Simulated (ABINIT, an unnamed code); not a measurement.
# NaH (Fm-3m): G0W0 on several meshes in ABINIT, part 2 of 2

Wanted: mesh dependence of G0W0 for NaH (Fm-3m).

ABINIT 10.8.3.22 (patched build); PBE and many-body steps on it, plane waves. Known limits of the many-body steps: not at the basis limit; coarse k mesh.

So far. Step 4 (4×4×4): The gap on the mesh goes from 3.83 eV to 6.00 eV, a correction of +2.17 eV. Step 5 (Empty states on the mesh, 6×6×6 mesh, 42 bands): On this mesh the gap is 3.877 eV.

## 6. Screening, 6×6×6 mesh, 38 bands, screening to 141.5 eV

This step: RPA screening on PBE, plane waves, norm-conserving pseudopotentials.

The input, run.abi:

```
acell 3*1.0 Angstrom
rprim 
  -0.000000000000 2.386421665200 2.386421665200
  2.386421665200 -0.000000000000 2.386421665200
  2.386421665200 2.386421665200 -0.000000000000
ntypat 2
znucl 11 1
natom 2
typat 1 2
xred 
  0.000000000000 0.000000000000 0.000000000000
  0.500000000000 0.500000000000 0.500000000000
pp_dirpath "pseudos"
pseudos "Na.upf, H.upf"
ecut 38
ngkpt 6 6 6
nshiftk 1
shiftk 0 0 0
kptopt 1
chksymbreak 0
istwfk *1
occopt 1
irdwfk 1
optdriver 3
nband 38
ecuteps 5.2
inclvkb 2
awtr 1
symchi 1
indata_prefix "in"
outdata_prefix "out"
tmpdata_prefix "tmp"
```

On the command line:

```console
$ abinit run.abi > log
```

Numbers of over 12 decimals in the logs are rounded to 6 here.

The log of the run:

```text
.Version 10.8.3.22 of ABINIT. v10.8.2 released Aug 2026.

 Symmetries : space group Fm -3 m (#225); Bravais cF (face-center cubic)
[... echo of the input left out ...]
== DATASET  1 ==================================================================
-   mpi_nproc: 1, omp_nthreads: -1 (-1 if OMP is not activated)

--- !DatasetInfo
iteration_state: {dtset: 1, }
dimensions: {natom: 2, nkpt: 16, mband: 38, nsppol: 1, nspinor: 1, nspden: 1, mpw: 2085, }
cutoff_energies: {ecut:  38.0, pawecutdg:  -1.0, }
electrons: {nelect:   1.00000000E+01, charge:   0.00000000E+00, occopt:   1.00000000E+00, tsmear:   1.00000000E-02, }

 SCREENING: Calculation of the susceptibility and dielectric matrices

 Based on a program developped by R.W. Godby, V. Olevano, G. Onida, and L. Reining.
 Incorporated in ABINIT by V. Olevano, G.-M. Rignanese, and M. Torrent.
.Using double precision arithmetic ; gwpc =  8

[... cell and pseudopotentials left out ...]
--------------------------------------------------------------------------------

 ==== K-mesh for the wavefunctions ====
 Number of points in the irreducible wedge :    16
[... list of points left out ...]
 Together with 48 symmetry operations and time-reversal symmetry
 yields   216 points in the full Brillouin Zone.

 ==== Q-mesh for the screening function ====
 Number of points in the irreducible wedge :    16
[... list of points left out ...]
 Together with 48 symmetry operations and time-reversal symmetry
 yields   216 points in the full Brillouin Zone.

 setmesh: FFT mesh size selected  =    24x   24x   24
          total number of points  =        13824

 vcoul_init : cutoff-mode = AUXILIARY_FUNCTION
 q-points for optical limit:   1
     1)      0.000010    0.000020    0.000030

- screening: taking advantage of time-reversal symmetry
- Maximum band index for partially occupied states nbvw = 5
- Remaining bands to be divided among processors   nbcw = 33
- Number of bands treated by each node ~33

 Number of electrons calculated from density =   10.0000; Expected =   10.0000
 average of density, n =  0.054517
 r_s =    1.6360
 omega_plasma =   22.5228 [eV]

 calculating chi0 at frequencies [eV] :
  1    0.000000E+00    0.000000E+00
  2    0.000000E+00    2.252276E+01

--------------------------------------------------------------------------------
  q-point number  1        q = ( 0.000000, 0.000000, 0.000000) [r.l.u.]
--------------------------------------------------------------------------------
[... chi0 elements left out ...]
 For q-point:  0.000010 0.000020 0.000030
  dielectric constant =   2.8553
  dielectric constant without local fields =   3.1617

  Average fulfillment of the sum rule on Im[epsilon] for q-point    1 :     40.51  [%]
[... wings left out ...]
  q-point number  2        q = ( 0.166667, 0.000000, 0.000000) [r.l.u.]
--------------------------------------------------------------------------------
[... chi0 elements left out ...]
  Average fulfillment of the sum rule on Im[epsilon] for q-point    2 :     55.06  [%]

 [... 14 further q-points ...]
```

Hardware: 1 MPI rank of Arm Neoverse V2, shared host.

Numbers from this step:

```
ε∞ with local fields, on this mesh, along the program's q direction : 2.855
the same without local fields                                       : 3.162
plasma frequency                                                    : 22.52 eV
plane waves in the screening matrix                                 : 113
```

## 7. 6×6×6

This step: G0W0 on PBE, plane waves, norm-conserving pseudopotentials.

Edit run.abi of step 6 so:

```diff
@@ -23,8 +23,19 @@
 irdwfk 1
-optdriver 3
+optdriver 4
 nband 38
+gwcalctyp 0
+ecutsigx 38
+symsigma 1
+nkptgw 3
+kptgw 
+  -0.3333333333 0.5000000000 0.1666666667
+  0.5000000000 0.0000000000 0.0000000000
+  0.0000000000 0.0000000000 0.0000000000
+bdgw 
+  4 7
+  3 7
+  2 9
 ecuteps 5.2
-inclvkb 2
-awtr 1
-symchi 1
+irdscr 1
+ppmodel 1
 indata_prefix "in"
```

On the command line:

```console
$ abinit run.abi > log
```

The log of the run:

```text
.Version 10.8.3.22 of ABINIT. v10.8.2 released Aug 2026.

 Symmetries : space group Fm -3 m (#225); Bravais cF (face-center cubic)
[... echo of the input left out ...]
== DATASET  1 ==================================================================
-   mpi_nproc: 1, omp_nthreads: -1 (-1 if OMP is not activated)

--- !DatasetInfo
iteration_state: {dtset: 1, }
dimensions: {natom: 2, nkpt: 16, mband: 38, nsppol: 1, nspinor: 1, nspden: 1, mpw: 2085, }
cutoff_energies: {ecut:  38.0, pawecutdg:  -1.0, }
electrons: {nelect:   1.00000000E+01, charge:   0.00000000E+00, occopt:   1.00000000E+00, tsmear:   1.00000000E-02, }

 SIGMA: Calculation of the GW corrections

 Based on a program developped by R.W. Godby, V. Olevano, G. Onida, and L. Reining.
 Incorporated in ABINIT by V. Olevano, G.-M. Rignanese, and M. Torrent.
.Using double precision arithmetic ; gwpc =  8

[... cell and pseudopotentials left out ...]
--------------------------------------------------------------------------------

 ==== K-mesh for the wavefunctions ====
 Number of points in the irreducible wedge :    16
[... list of points left out ...]
 Together with 48 symmetry operations and time-reversal symmetry
 yields   216 points in the full Brillouin Zone.

 ==== Q-mesh for screening function ====
 Number of points in the irreducible wedge :    16
[... list of points left out ...]
 Together with 48 symmetry operations and time-reversal symmetry
 yields   216 points in the full Brillouin Zone.

 vcoul_init : cutoff-mode = AUXILIARY_FUNCTION
 q-points for optical limit:   1
     1)      0.000010    0.000020    0.000030
 setmesh: FFT mesh size selected  =    36x   36x   36
          total number of points  =        46656

 Number of electrons calculated from density =   10.0000; Expected =   10.0000
[...]
number of plane-waves for wavefunctions          2085
 number of bands                                    38
 number of q-points in IBZ                          16
 number of frequencies                               2
 number of real frequencies                          1
 number of imag frequencies                          1

 matrix elements of self-energy operator (all in [eV])

 Perturbative Calculation

--- !SelfEnergy_ee
iteration_state: {dtset: 1, }
kpoint     : [  -0.333,    0.500,    0.167, ]
spin       : 1
KS_gap     :    5.386
QP_gap     :    7.680
Delta_QP_KS:    2.293
data: !SigmaeeData |
     Band     E0 <VxcDFT>   SigX SigC(E0)      Z dSigC/dE  Sig(E)    E-E0       E
        4 -22.616 -29.037 -41.047   5.730   0.817  -0.224 -34.166  -5.129 -27.745
        5  -0.552 -10.627 -14.259   1.708   0.768  -0.302 -12.105  -1.478  -2.029
        6   4.835  -7.652  -3.552  -3.111   0.824  -0.213  -6.836   0.815   5.650
[...]
--- !SelfEnergy_ee
iteration_state: {dtset: 1, }
kpoint     : [   0.500,    0.000,    0.000, ]
spin       : 1
KS_gap     :    4.708
QP_gap     :    6.975
Delta_QP_KS:    2.267
data: !SigmaeeData |
     Band     E0 <VxcDFT>   SigX SigC(E0)      Z dSigC/dE  Sig(E)    E-E0       E
[...]
--- !SelfEnergy_ee
iteration_state: {dtset: 1, }
kpoint     : [   0.000,    0.000,    0.000, ]
spin       : 1
KS_gap     :   14.468
QP_gap     :   17.297
Delta_QP_KS:    2.830
data: !SigmaeeData |
     Band     E0 <VxcDFT>   SigX SigC(E0)      Z dSigC/dE  Sig(E)    E-E0       E
[...]
8  15.444  -6.473  -1.258  -4.378   0.692  -0.445  -5.894   0.579  16.024
        9  15.444  -6.473  -1.258  -4.378   0.692  -0.445  -5.894   0.579  16.024

== END DATASET(S) ==============================================================
================================================================================

 -outvars: echo values of variables after computation  --------
           etotal      0.0000000000E+00
            nband          38
             nkpt          16
          spgroup         225
 [... the other variables as echoed above ...]

 Calculation completed.
```

Numbers from this step:

* G0W0 gap on the points computed: 6.076 eV
* starting gap on the mesh: 3.877 eV
* k of the valence top: -0.3333, 0.5, 0.1667
* k of the conduction bottom: 0.5, 0, 0
* Z at the valence top: 0.768
* Z at the conduction bottom: 0.831
* least direct G0W0 gap on the computed points: 6.975 eV

Against G0W0 in ABINIT (4×4×4 mesh, 38 bands, screening to 141.5 eV, Godby-Needs plasmon pole), the gap moves by +0.080 eV.

## 8. The runs together

| run | mesh | bands | screening cutoff (eV) | DFT gap (eV) | gap on the mesh (eV) | direct (eV) | ε∞ used |
| --- | --- | --- | --- | --- | --- | --- | --- |
| 4×4×4 | 4×4×4 | 38 | 141.5 | 3.829 | 5.996 | 6.955 | 2.88 |
| 6×6×6 | 6×6×6 | 38 | 141.5 | 3.877 | 6.076 | 6.975 | 2.86 |

## 9. Summary of results

| Property | Result |
| --- | --- |
| 4×4×4 | 5.996 eV |
| 6×6×6 | 6.076 eV |
| known limits | not at the basis limit; coarse k mesh |

**Reading.** 6×6×6: +0.080 eV against 4×4×4, +0.048 eV of it in the start. Bands and cutoff are finite, so the gap is not at the basis limit. The miss can reach some tenths of an eV and take either sign; the mesh is an error of its own. In the G0W0 runs levels were corrected at 3 k points alone, so a gap called «on the mesh» is the least over those, and an edge elsewhere would be missed. The 4×4×4 mesh is coarse for this cell, which bears on the long-range parts of exchange and screening.

[Paths, hosts, dates, memory and timing lines, banners, echoed tables and standing remarks are left out of the program output.]

[Logs are printed without paths, hosts, clocks, repeated set-up lines and the standing remarks that a program may print on its own settings, such as how far it seeks lower states.]

[Runs of the session that timed out or met a known fault of the program may be left out.]

[Hosts, paths, dates, database ids (printed as entryN), source tags and the programs' standing remarks are cut or masked in the printed files.]

[G0W0 gaps are taken among the corrected bands and points alone; a level outside them can change the order at an edge.]

[Where the unnamed code stands beside ABINIT at settings called matched, ABINIT's density can come from a denser mesh and the files from another edition; pairs whose starting gaps differed by over 0.03 eV were left out, so agreement reads better than it is.]
